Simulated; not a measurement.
**What do other settings change for ThTi2O6 (C2/m) (216 atoms)?**

The cell holds 216 atoms: 24 Th, 48 Ti and 144 O. Its edges and angles: a = 19.644 Å, b = 11.472 Å, c = 14.072 Å, α = 90.0°, β = 118.8°, γ = 90.0°. It derives from ThTi2O6 (C2/m), repeated 2×3×2. ThTi2O6, space group C2/m, structure from the Crystallography Open Database, 2 x 3 x 2 conventional cells; every coordinate displaced by a Gaussian of 0.01 Å.

Geometry: as built.

Reference run: Kohn-Sham DFT, PBE, PAW (set soft_2), plane waves, cutoff 420 eV, Γ point, fixed occupations.

- r.m.s. force component: 0.7603 eV/Å
- pressure: 4.505 GPa
- gap (highest filled to lowest empty level): 3.174 eV
- SCF cycles: 10
- time: 10 s on 1 × NVIDIA H100 80GB HBM3 with 6 threads of AMD EPYC 7R13 (Zen 3), shared host

Q: Estimate how much each variant changes the results, and its time and memory.
- accuracy high
- dispersion D3(BJ)
- cutoff 300 eV
- own harder PAW set (930 eV)
- charge -1 (smearing 0.025 eV, spin polarised)
- cutoff 350 eV
- support functions high
- k-mesh 2×2×2

Differences are against the plane-wave reference (Kohn-Sham DFT, PBE, PAW (set soft_2), plane waves), whose r.m.s. force component is 0.760 eV/Å. Energies are set beside the reference only for runs with its functional, potentials and electron count. The program adds a Pulay correction for the finite basis to its stress, so pressure follows the cutoff otherwise than in a code without one. Times are for 1 × NVIDIA H100 80GB HBM3 with 6 threads of AMD EPYC 7R13 (Zen 3), shared host. The reference's time includes grids, which some other runs skip.

| run | Δ force, r.m.s. (meV/Å) | share of r.m.s. force (%) | Δ energy (meV/atom) | Δ pressure (GPa) | Δ gap (eV) | cycles | time | host memory (GiB) |
| --- | --- | --- | --- | --- | --- | --- | --- | --- |
| reference | - | - | - | - | - | 10 | 10 s | 2.0 |
| accuracy high | 0.004 | 6.0e-4 | 0 | 0 | 0 | 12 | 11 s | 2.0 |
| dispersion D3(BJ) | 5.77 | 0.759 | - | -3.00 | 0 | 10 | 9.5 s | 2.0 |
| cutoff 300 eV | 103 | 13.6 | 340 | -0.885 | -0.0199 | 12 | 8 s | 1.6 |
| own harder PAW set (930 eV) | 3.89 | 0.512 | - | 0.0534 | -0.0062 | 15 | 19 s | 6.1 |
| charge -1 (smearing 0.025 eV, spin polarised) | 36.7 | 4.83 | - | - | - | 22 | 16 s | 2.0 |
| cutoff 350 eV | 17.5 | 2.31 | 61.0 | -0.0265 | -0.0032 | 10 | 9.5 s | 1.8 |
| support functions high | 1.28 | 0.168 | -5.69 | -0.0279 | -3.0e-4 | 19 | 87 s | 8.2 |
| k-mesh 2×2×2 | 14.2 | 1.86 | 2.04 | 0.0675 | -0.0321 | 10 | 36 s | 10.0 |

Among the changes of functional, dispersion, potentials or spin set against this reference, dispersion D3(BJ) moves the forces most, by 5.8 meV/Å r.m.s. (0.76 %). Among numerical settings the force difference runs from 0.004 meV/Å (accuracy high) to 103 meV/Å (cutoff 300 eV). The tighter setting k-mesh 2×2×2 moves forces by 1.9 %, so the reference isn't converged in that respect. At 216 atoms the run with support functions high takes roughly 8.3 times the time of plane waves (whose run also made extra analyses, so the like-for-like ratio is larger), in 19 SCF cycles against 10. In energy the support functions at preset levels lie below plane waves at 420 eV. Their grid holds more waves than that cutoff, so part of the difference is likely the reference's own basis error. 

[Hosts, paths, dates, database ids (printed as entryN), source tags and the programs' standing remarks are cut or masked in the printed files.]
